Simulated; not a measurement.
# Re (P6_3/mmc): ballistic conductance, part 3 of 3

Aim: how many channels does Re (P6_3/mmc) offer at the Fermi level, and how does that depend on direction?

unnamed code; plane-wave DFT, PBE, PAW files; ballistic transport by layer matching (Landauer), zero bias.

So far. Step 5 (Current along the normal of (101)): The ballistic conductance of the lead is 1.2e15 S/m², 8.4 % over the 1.1e15 S/m² of the last finished run, no more than the error estimates, leads' steps apart, of 8.2 and 2.2 % together.

### 9. Transmission mesh of span 130 Å: output.transmission.kmesh = [56, 56]

This rung of the mesh ladder takes 56×56 points.

File input.yaml:

```yaml
crystal:
  lattice:
    - [2.7608, 0.0, 0.0]
    - [-1.3804, 2.3909229348, 0.0]
    - [0.0, 0.0, 4.4582]
  atoms:
    - { symbol: Re, position: [0.6666666667, 0.3333333333, 0.25] }
    - { symbol: Re, position: [0.3333333333, 0.6666666667, 0.75] }
hamiltonian:
  xc: pbe
scf:
  occupations: { method: methfessel_paxton, width: 0.05 }
kpoints:
  mp_grid: { grid: [16, 16, 9] }
output:
  transmission:
    leads: [[0, 0]]
    kmesh: [56, 56]
    e_range: [-0.27, 0.27]
    de: 0.036
```

The run is started by

```sh
$ dft run input.yaml --threads 4 --pin off --max-ram 15360MiB --backend cpu --events-out ev --progress --plain --runs-dir out
```

Numbers of over 12 decimals in the logs are rounded to 6 here.

Output:

```text
[...]
Crystal: 2 atoms, lattice volume = 29.428 Å³
Basis set: ecut = 420 eV, 573 PW (Γ)
Bands: 19, of which v1, the nominal top of the filled ones, is band 15 counted from 1 (14 counted from 0)
Symmetry: 24 space group operations
[...]
k-points: 150 of 2304
[...]
SCF iter   1: F=—  HF=-21736.141965 eV  |F-HF|=—  |Δ(HF+E_count)|=         —  Δρ=7.94e-3  dr2=6.56e-3  ethr=1.77e-3  ⟨swp⟩=5.6  Hψ=12854  notcnv=0
[...]
SCF iter   5: F=-21736.145428 eV  HF=-21736.145428 eV  |F-HF|=1.47e-9  |Δ(HF+E_count)|=   1.14e-7  S|Δr|=    0.00e0  Δρ=1.17e-5  dr2=1.90e-8  ethr=3.33e-10  ⟨swp⟩=4.2  Hψ=9033  notcnv=0
SCF 1 converged in 5 iterations: F = -21736.145428 eV  dr2 = 1.90e-8
[...]
transmission: 232 of 2320 steps passed
transmission: 464 of 2320 steps passed
[...]
transmission: 2320 of 2320 steps passed
SCF converged after 5 iterations
[...]
Free energy (F): -21736.145428 eV
[...]
Internal energy: -21736.145015 eV  (E = F + TS)
E sigma→0 (E₀):  -21736.145325 eV
Entropy (-TS):   -0.000414 eV (-0.207 meV/atom)
Fermi energy:    23.959739 eV
[...]
--- Band table (eV; the first three rows and the last of 150) ---
  k-point 0: bands = [... 11 lower, 22.4138, 22.4142, 23.2526, 23.2526, 24.1813, 24.1813, 24.5989, 27.3635]
  k-point 1: bands = [... 11 lower, 22.3402, 22.3402, 23.1589, 23.1589, 24.1785, 24.3911, 24.3911, 27.3815]
  k-point 2: bands = [... 11 lower, 22.2162, 22.2162, 22.9227, 22.9227, 23.2298, 24.9087, 24.9087, 27.3718]
  k-point 149: bands = [... 11 lower, 20.4476, 21.7719, 21.8802, 23.8867, 24.2956, 27.3291, 27.5026, 32.7087]
--- Transmission ---
  basis      : 55 plane waves across, 8 finite elements along
  points     : 290, standing for a mesh of 56 x 56
[...]
crystal 0  : Re2, at the sites [0, 0], period 4.4582 Å: whole cells are its period
[...]
filled         : 19.2 meV under the level at which it is neutral
    channels       : 1.275510e0 a spin
[...]
slowest decay  : 0.0123 /Å at (0.0536, 0.0000)
```

The job ended after 64 s (4 threads of Arm Neoverse V2, shared host; peak memory 0.34 GiB).

Numbers from this step:

```yaml
free_energy: -21736.1454 eV
fermi_energy: 23.96 eV
cell_area: 6.601 Å²
ballistic_conductance_of_the_lead: 1.53e15 S/m²
estimated_errors_of_the_lead_s_conductance: 0, 1.4, 0.3 % (band edges, k-mesh, distance from neutral)
lead_conductance_per_cell: 1.303 G₀
```

Per spin. The open channels, zone mean, lead by energy, zero at the Fermi level:

| energy (eV) | open channels, zone mean, lead |
| --- | --- |
| -0.270 | 1.41 |
| -0.234 | 1.38 |
| -0.198 | 1.32 |
| -0.162 | 1.34 |
| -0.126 | 1.34 |
| -0.090 | 1.34 |
| -0.054 | 1.32 |
| -0.018 | 1.31 |
| 0.018 | 1.28 |
| 0.054 | 1.31 |
| 0.090 | 1.30 |
| 0.126 | 1.31 |
| 0.162 | 1.30 |
| 0.198 | 1.31 |
| 0.234 | 1.32 |
| 0.270 | 1.32 |

Open channels over k1 and k2. At -0.0180 eV from the Fermi level (the log's summary may quote the solved energy on the other side of it).

Values, 12 rows by 16 columns, each cell a mean:
```
3.00 3.00 1.08 1.00 1.00 1.00 1.24 2.63 3.00 3.00 1.24 1.00 1.00 1.00 1.31 2.73
1.45 1.82 1.29 1.00 1.00 1.00 1.00 1.20 1.94 1.45 1.00 1.00 1.00 1.24 1.00 1.04
1.00 1.00 1.00 1.00 1.00 1.24 1.31 1.00 1.00 1.00 1.00 1.00 1.00 1.12 1.00 1.00
1.00 1.00 1.00 1.04 1.51 2.08 0.64 1.42 1.64 1.19 1.00 1.00 1.00 1.00 1.00 1.00
1.37 1.00 1.00 1.20 1.61 0.51 0.92 0.88 0.92 0.86 1.53 1.00 1.00 1.00 1.65 2.18
2.96 2.22 1.12 1.00 1.59 1.02 0.86 0.73 0.81 0.77 1.42 1.34 1.00 1.00 2.80 3.00
3.00 3.00 1.24 1.00 1.00 1.82 0.49 0.80 0.79 0.72 0.69 1.55 1.04 1.00 1.49 2.55
1.51 1.63 1.00 1.00 1.00 1.22 1.39 1.18 0.94 0.71 0.72 1.52 1.51 1.00 1.00 1.04
1.00 1.00 1.00 1.00 1.00 1.00 1.00 1.20 1.64 1.13 1.83 1.52 1.00 1.00 1.00 1.00
1.00 1.00 1.21 1.05 1.00 1.00 1.00 1.00 1.00 1.06 1.18 1.00 1.00 1.00 1.00 1.00
1.39 1.02 1.06 1.04 1.00 1.00 1.63 2.24 1.86 1.00 1.00 1.00 1.00 1.00 2.33 2.00
3.00 2.02 1.00 1.00 1.00 1.00 2.51 3.00 2.96 1.86 1.00 1.00 1.00 1.00 2.31 3.00
```
Columns: k1 (b1) from -0.5 to 0.482; rows upwards: k2 (b2) from -0.5 to 0.482.

K parallel (0, 0); listed up to 1.5 Å⁻¹. Table of Im kz of the slowest decaying states by energy, zero at the Fermi level:

| energy (eV) | decay 1 (Å⁻¹) | decay 2 (Å⁻¹) | decay 3 (Å⁻¹) | decay 4 (Å⁻¹) |
| --- | --- | --- | --- | --- |
| -0.270 | 0.211 | 0.300 | 0.507 | 1.47 |
| -0.234 | 0.205 | 0.309 | 0.512 | 1.47 |
| -0.198 | 0.198 | 0.318 | 0.518 | 1.47 |
| -0.162 | 0.191 | 0.327 | 0.523 | 1.46 |
| -0.126 | 0.183 | 0.335 | 0.528 | 1.46 |
| -0.090 | 0.174 | 0.343 | 0.533 | 1.46 |
| -0.054 | 0.165 | 0.350 | 0.539 | 1.45 |
| -0.018 | 0.155 | 0.357 | 0.544 | 1.45 |
| 0.018 | 0.144 | 0.364 | 0.548 | 1.45 |
| 0.054 | 0.131 | 0.370 | 0.553 | 1.44 |
| 0.090 | 0.117 | 0.376 | 0.558 | 1.44 |
| 0.126 | 0.101 | 0.381 | 0.563 | 1.44 |
| 0.162 | 0.0798 | 0.387 | 0.567 | 1.43 |
| 0.198 | 0.0504 | 0.392 | 0.572 | 1.43 |
| 0.234 | 0.397 | 0.576 | 1.43 | - |
| 0.270 | 0.401 | 0.581 | 1.42 | - |

### 10. Conductance against the mesh

This step: plane-wave DFT, PBE, PAW files; ballistic transport by layer matching (Landauer), zero bias; conductance against the mesh across the current.

Table of ballistic conductance of the lead by span of the mesh:

```csv
span of the mesh (Å),ballistic conductance of the lead (S/m²)
20.0,1.7e15
40.0,1.5e15
80.0,1.5e15
130.0,1.5e15
```

### 11. What came out

```
Sharvin conductance along the normal of (001) : 1.5e15 S/m²
Sharvin conductance along the normal of (100) : 1.1e15 S/m²
Sharvin conductance along the normal of (101) : 1.2e15 S/m²
DOS at the Fermi level per atom               : 0.755 states/eV an atom
r.m.s. Fermi speed                            : 6.6e5 m/s
resistivity × relaxation time                 : 8.4e-22 Ω m s
```

What this shows: Re (P6_3/mmc) conducts ballistically at 1.1 to 1.5×10¹⁵ S/m², near copper's free-electron value, G0 k_F²/4π = 1.14×10¹⁵ S/m² for k_F = 1.36 Å⁻¹. The mean over these directions is 1.3×10¹⁵ S/m²; for a spherical Fermi surface 3/(4 G/A) would give ρλ = 5.7×10⁻¹⁶ Ω m², and narrow wires want a small ρλ. The best direction conducts 35 % more than the worst, well beyond the error estimate of up to 8.2 % for each. This Fermi surface has several sheets, so the spherical formula is a guide alone. With the measured resistivity, 17.2 µΩ cm at 273 K (CRC Handbook of Chemistry and Physics, 84th ed., 2003, Electrical Resistivity of Pure Metals), ρτ gives a relaxation time of 4.9 fs and a mean free path near 3.2 nm. A ballistic conductance counts channels; it says nothing of how often electrons scatter. Spin-orbit coupling is left out, which matters for Re. Among the rungs at advised settings, the program's error estimates for the conductances, leads' steps apart, run from 2.2 to 8.2 %.

[Logs are printed without paths, hosts, clocks, repeated set-up lines and the standing remarks that a program may print on its own settings, such as how far it seeks lower states.]

[Hosts, paths, dates, database ids (printed as entryN), source tags and the programs' standing remarks are cut or masked in the printed files.]
